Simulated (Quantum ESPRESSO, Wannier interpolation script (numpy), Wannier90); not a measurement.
# MnAs: cost and accuracy of the Hall conductivities, part 3 of 3

Cheaper and tighter settings are run for MnAs. Which results move, and what do they cost?

Quantum ESPRESSO and Wannier90; PBE, plane waves, spinors with spin–orbit coupling; Wannier interpolation.

So far. Step 10 (Self-consistent run, Quantum ESPRESSO): The run ends ferromagnetic, in the typed pattern. Step 10 (Self-consistent run, Quantum ESPRESSO): Against the run before, the free energy moves by -8.7 meV an atom.

The database entry behind the starting cell differs from later determinations by our own check (0.1 to 0.3 % short, probably kX units), so it need not match the best structure at ambient conditions.

### Step 12. Berry-phase sums

Level of this step: Wannier interpolation of PBE plane-wave DFT on spinors with spin-orbit coupling, PseudoDojo norm-conserving fully relativistic potentials; rigid bands, intrinsic parts; majority spin along the axis (Wannier interpolation script (numpy)).

The same sums are made on Wannier90's model.

File berry.in:

```
seed = w
model = wannier90
reduce_mesh = true
fermi_energy = 13.49574
temperature = 300
threads = 4
electrons = 24
moments = -0.000 -0.000 3.251  0.000 0.000 3.251  0.000 -0.000 -0.125  0.000 0.000 -0.125
meshes = 30 30 18  65 65 39  95 95 57
outer_window = 0.1 44.14
frozen_window = 0.1 17.5
broadening = 0.05
plane = -0.0 -0.5 -0.5  0 1 0  0 0 1
plane_points = 61
node_window = 0.2
node_mesh = 10
```

The run is started by

```console
> python berry.py berry.in
```

The program printed:

```text
Wannier interpolation of Berry-phase quantities

 bands 106, functions 52, k-points 75 (5 5 3), neighbours 8
 states in the outer window: 91 to 105; frozen: 35 to 37
 subspace: Omega_I = 43.7866 A^2 [...]; least singular value of the projections 2.77e-01; [...]; share on the trial orbitals 0.9728
 total spread 73.2724 A^2
   n      centre (A)                     spread (A^2)
   1    0.0000    0.0000    0.0000     2.2373
   2    0.0000    0.0000    0.0000     2.2259
   3    0.0000    0.0000    0.0000     2.3624
   4    0.0000    0.0000    0.0000     2.5196
   5    0.0000    0.0000    0.0000     2.2247
   6    0.0000    0.0000    0.0000     2.3587
[...]
sums are averaged over 24 operations of the point group (12 with time reversal)
 Fermi level of the model for 24 electrons at 300 K: 13.5127 eV (+17 meV from the typed one)
 model ready after 16 s

 anomalous Hall conductivity at the Fermi level (S/cm)
   mesh            T = 0: yz          zx          xy    |  T: yz          zx          xy       seconds   points summed
   30   30   18          0.0         0.0      -521.7  |         0.0         0.0      -604.1      31.5     16200
   65   65   39          0.0         0.0      -611.4  |         0.0         0.0      -630.2      21.7     11025
   95   95   57          0.0         0.0     -1475.2  |         0.0         0.0      -681.0      58.5     30000
 mesh 30 30 18: spin Hall z:xy x:yz y:zx     -37.0      23.1    -211.8; orbital     449.8     978.7    1096.0; Nernst   0.000   0.000   2.584
 mesh 65 65 39: spin Hall z:xy x:yz y:zx     -25.6      13.3    -220.1; orbital     455.9     976.0    1093.9; Nernst   0.000   0.000   1.370
 mesh 95 95 57: spin Hall z:xy x:yz y:zx     -26.2      12.6    -194.8; orbital     461.2     977.1    1106.2; Nernst   0.000   0.000   1.672
 largest part removed by the averaging on the shifted mesh 30 30 18 (noise of model and mesh): ahc 27, shc 46, ohc 27

 at the Fermi level, T = 300 K: states below 24.000, density of states 2.446 /eV a cell
 anomalous Nernst conductivity yz zx xy (A/(m K)):     0.000     0.000     1.672
 plasma energies xx yy zz (eV):    4.757    4.757    5.450
 spin moment of the model (muB):    0.000    0.000    6.471
 orbital moment about the atoms (muB):   0.0000   0.0000   0.0460
 spin Hall conductivity ((hbar/e) S/cm); rows current, columns field
   x         0.0        0.0        0.0
             0.0        0.0       12.6
             0.0      194.8        0.0
   y         0.0        0.0      -12.6
             0.0        0.0        0.0
          -194.8        0.0        0.0
   z         0.0      -26.2        0.0
            26.2        0.0        0.0
             0.0        0.0        0.0
 orbital (atom-centred) Hall conductivity ((hbar/e) S/cm); rows current, columns field
   x         0.0        0.0        0.0
             0.0        0.0      977.1
             0.0    -1106.2        0.0
   y         0.0        0.0     -977.1
             0.0        0.0        0.0
          1106.2        0.0        0.0
   z         0.0      461.2        0.0
          -461.2        0.0        0.0
             0.0        0.0        0.0
[...]
curvature map on 61 x 61 points: largest |Omega| x y z (A^2)        0.0     4775.1    22955.3

 touching points of neighbouring bands within 0.2 eV: 35 found (35 s; the search isn't exhaustive)
    k (fractional)              lower band  E-EF (eV)  Chern number
  -0.4868   0.4022  -0.4691       24      -0.035 line or unresolved
   0.4022  -0.4868  -0.4691       24      -0.035 line or unresolved
  -0.0001   0.0003   0.0499       22      -0.044 line or unresolved
  -0.0004   0.0001  -0.0501       22      -0.044 line or unresolved
   0.4653   0.4569  -0.4755       24      -0.019 line or unresolved
   0.4569   0.4653  -0.4755       24      -0.019 line or unresolved
   0.0002   0.0002   0.0454       20      -0.046 line or unresolved
  -0.3678   0.2947   0.5000       23       0.004 line or unresolved
   0.2947  -0.3678   0.5000       23       0.004 line or unresolved
   0.0870   0.0470  -0.0126       24       0.172 line or unresolved
   0.0487   0.0854   0.0148       24       0.172 line or unresolved
  -0.4868   0.0846   0.4691       24      -0.035 line or unresolved
   0.0846  -0.4868   0.4691       24      -0.035 line or unresolved
  -0.4701  -0.4525  -0.4762       24      -0.018 line or unresolved
  -0.4525  -0.4701  -0.4762       24      -0.018 line or unresolved
   0.0009   0.0002  -0.2585       22       0.109 line or unresolved
  -0.0623  -0.3401  -0.4860       24       0.034 line or unresolved
  -0.3401  -0.0623  -0.4860       24       0.034 line or unresolved
   0.1737  -0.2407  -0.5000       25       0.193 line or unresolved
  -0.2407   0.1737   0.5000       25       0.193 line or unresolved
   0.4868  -0.4022  -0.4691       24      -0.035 line or unresolved
  -0.4022   0.4868  -0.4691       24      -0.035 line or unresolved
   0.4868  -0.0846   0.4691       24      -0.035 line or unresolved
  -0.0846   0.4868  -0.4691       24      -0.035 line or unresolved
   0.4868  -0.0846  -0.4691       24      -0.035 line or unresolved
  -0.1160   0.2319   0.2721       24       0.118 line or unresolved
   0.2319  -0.1160   0.2721       24       0.118 line or unresolved
   0.4868  -0.4022   0.4691       24      -0.035 line or unresolved
  -0.4022   0.4868   0.4691       24      -0.035 line or unresolved
  -0.0672  -0.0675   0.0240       24       0.167 line or unresolved
   0.3277   0.4089   0.0000       25       0.087 line or unresolved
   0.4089   0.3277   0.0000       25       0.087 line or unresolved
  -0.2598  -0.3611   0.0000       25       0.017 line or unresolved
  -0.3611  -0.2598   0.0000       25       0.017 line or unresolved
  -0.4612  -0.4612   0.4757       24      -0.019 line or unresolved

 done after 178 s
```

Wall time 3 min (4 threads of Arm Neoverse V2, shared host); peak memory 0.79 GiB; 9.1 min of CPU time.

The model follows the run's bands within 1.5 eV of the Fermi energy to 9 meV r.m.s. and 52 meV at worst, inside the 50 and 400 meV that were set as limits.

On the meshes from coarse to fine the Hall conductivity along the spin axis at 300 K reads -604, -630 and -681 S/cm. The last step changes it by about 7 %, in the same direction as the step before and not much less, so it is still drifting.

On the meshes from coarse to fine the spin Hall component z:xy at 300 K reads -37, -26 and -26 (hbar/e) S/cm. The value is small, and the last step changes it by about 0.6.

### Step 13. Side by side

```csv
run,Hall conductivity along the spin axis (S/cm),spin Hall conductivity ((hbar/e) S/cm),"miss along the path near the Fermi energy, r.m.s. (eV)"
"979.6 eV, SCF 5×5×3, Wannier 4×4×3",-733,12,0.0182
"1115.7 eV, SCF 7×7×4, Wannier 4×4×3",-658,-7,0.0148
"1306.1 eV, SCF 8×8×5, Wannier 5×5×3",-681,-26,0.009
```

The runs together. Table of anomalous Hall conductivity by shift of the Fermi energy, zero at the neutral filling:

```csv
shift of the Fermi energy (eV),"979.6 eV, SCF 5×5×3, Wannier 4×4×3 (S/cm)","1115.7 eV, SCF 7×7×4, Wannier 4×4×3 (S/cm)","1306.1 eV, SCF 8×8×5, Wannier 5×5×3 (S/cm)"
-1.50,-141,-150,-169
-1.40,-168,-158,-166
-1.30,-212,-189,-184
-1.20,-286,-245,-227
-1.10,-437,-328,-322
-1.00,-698,-542,-573
-0.90,-703,-686,-684
-0.80,-602,-641,-619
-0.65,-276,-432,-400
-0.55,-251,-268,-267
-0.45,-190,-236,-249
-0.35,-193,-96.8,-159
-0.25,-285,-266,-180
-0.15,-334,-317,-328
-0.05,-567,-474,-514
0.00,-733,-658,-681
0.05,-897,-780,-716
0.15,-778,-720,-487
0.25,-497,-574,-256
0.35,-39.3,-463,-243
0.45,-530,-590,-540
0.55,-224,-281,-375
0.65,46.7,-6.4,-55.9
0.80,-548,-278,-395
0.90,-938,-1001,-936
1.00,-1323,-1407,-1396
1.10,-1068,-620,-566
1.20,0.4,110,60.5
1.30,-63,-116,-140
1.40,-88.5,-145,-219
1.50,-160,-330,-260
```

### Step 14. Summary of results

* Hall conductivity along the spin axis, 979.6 eV, SCF 5×5×3, Wannier 4×4×3: -733 S/cm
* Hall conductivity along the spin axis, 1115.7 eV, SCF 7×7×4, Wannier 4×4×3: -658 S/cm, in doubt
* Hall conductivity along the spin axis, 1306.1 eV, SCF 8×8×5, Wannier 5×5×3: -681 S/cm

**Reading.** From the first to the last of the runs compared the Hall conductivity along the spin axis goes from -733 to -681 S/cm; the last two runs differ by about 23, less than the last mesh step of their own sums (223), so at the Fermi energy no effect of these settings is shown. In doubt for 979.6 eV, SCF 5×5×3, Wannier 4×4×3: the spin Hall value (not converged in the mesh; on the coarsest mesh the averaging over the point group removed a part that isn't small against it). In doubt for 1115.7 eV, SCF 7×7×4, Wannier 4×4×3: the Hall value (not converged in the mesh) and the spin Hall value (its sign changes between the meshes; on the coarsest mesh the averaging over the point group removed a part that isn't small against it). In doubt for 1306.1 eV, SCF 8×8×5, Wannier 5×5×3: the spin Hall value (on the coarsest mesh the averaging over the point group removed a part that isn't small against it). The spin Hall value goes 12? → -7? → -26? (? marks a value in doubt). The net moment goes 6.74 → 6.43 → 6.47 μB, and the miss along the path 18 → 15 → 9 meV. Only the intrinsic part is computed; wherever there are carriers, scattering adds side-jump and skew parts of either sign. The typed magnetic state was kept; it was not shown to be the lowest, and a real sample may order otherwise.

[Logs and program files are shortened in this print: banners, set-up blocks, solver, clock and traceback lines can be left out without a mark of their own.]

[Logs are printed without paths, hosts, clocks, repeated set-up lines and the standing remarks that a program may print on its own settings, such as how far it seeks lower states.]

[Hosts, paths, dates, database ids (printed as entryN), source tags and the programs' standing remarks are cut or masked in the printed files.]

[Where a cell is said to come from a database of computed structures, the database is the Materials Project.]

[Lattice constants of own cells that a recipe calls measured were typed without a cited source.]

[This study's Quantum ESPRESSO runs used version 7.5.]
